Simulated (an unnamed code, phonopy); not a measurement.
## BeSe: pressure against volume, fitted and tested on a withheld row

The database entry behind the starting cell differs from later determinations by our own check (about 1.3 % short), so it need not match the best structure at ambient conditions.

System: BeSe, 1 Be and 1 Se in the cell, space group F-43m. From the study “BeSe (F-43m): phonons against volume”.

Method: DFT LDA, scalar-relativistic, plane waves, PAW (unnamed code). Settings shared by all rows: cutoff 420 eV.

Computed values, one withheld:

```
volume (Å³/atom)  pressure (GPa)
          15.909           2.713
          16.155           1.307
          16.401           0.001
          16.647          -1.213
          16.893               ?
          17.221          -3.724
```

**Question.** Fit the rows given and predict the pressure at volume = 16.893 Å³/atom.

**Law.** The bulk modulus is B = −dP/d ln V, and it changes with volume, so the pressure is fitted as a parabola in u = ln(V/16.647). In symbols, P = c0 + c1 u + c2 u², with pressure in GPa.

**Fit.** Least squares on 5 rows gives c0 = -1.21531, c1 = -79.3825 and c2 = 159.155.

```csv
volume (Å³/atom),u,computed,fit,computed − fit
15.909,-0.045345,2.713,2.7115,0.0015
16.155,-0.03,1.307,1.3094,-0.0024
16.401,-0.014888,0.001,0.0018,-0.0008
16.647,0,-1.213,-1.2153,0.0023
17.221,0.0339,-3.724,-3.7234,-0.0006
```

At V = 16.647, where u = 0, the slope gives B = −dP/d ln V = 79.4 GPa. The fit crosses zero pressure at u = -0.0149, V = 16.4 Å³/atom.

**Prediction.** At volume = 16.893 Å³/atom, u = 0.014669, so the law predicts -2.3455 GPa. The computed value is -2.342 GPa, 0.0035 above the prediction (0.2 % of it). The row lies between fitted rows, so this is an interpolation. The miss is 2.1 times the rms residual of the fit, 0.0017.

Measured cost of this study's runs, whether or not they are used above (unnamed code, LDA, BeSe, 2 atoms, cutoff 420 eV), all on 4 threads of Arm Neoverse V2, shared host:

| run | k-mesh | q-mesh | runs | wall time |
| --- | --- | --- | --- | --- |
| SCF | 6×6×6 | – | 1 | 0.35 s |
| cell relaxation | 10×10×10 | – | 1 | 2 s |
| cell relaxation | 12×12×12 | – | 1 | 1.6 s |
| DFPT phonons | 12×12×12 | 4×4×4 | 6 | 2.2 to 2.8 min each |
| SCF | 12×12×12 | – | 5 | 0.76 to 0.85 s each |

[Logs are printed without paths, hosts, clocks, repeated set-up lines and the standing remarks that a program may print on its own settings, such as how far it seeks lower states.]

[Hosts, paths, dates, database ids (printed as entryN), source tags and the programs' standing remarks are cut or masked in the printed files.]

[A step with changed settings may run another functional than the one named; its input shows which.]
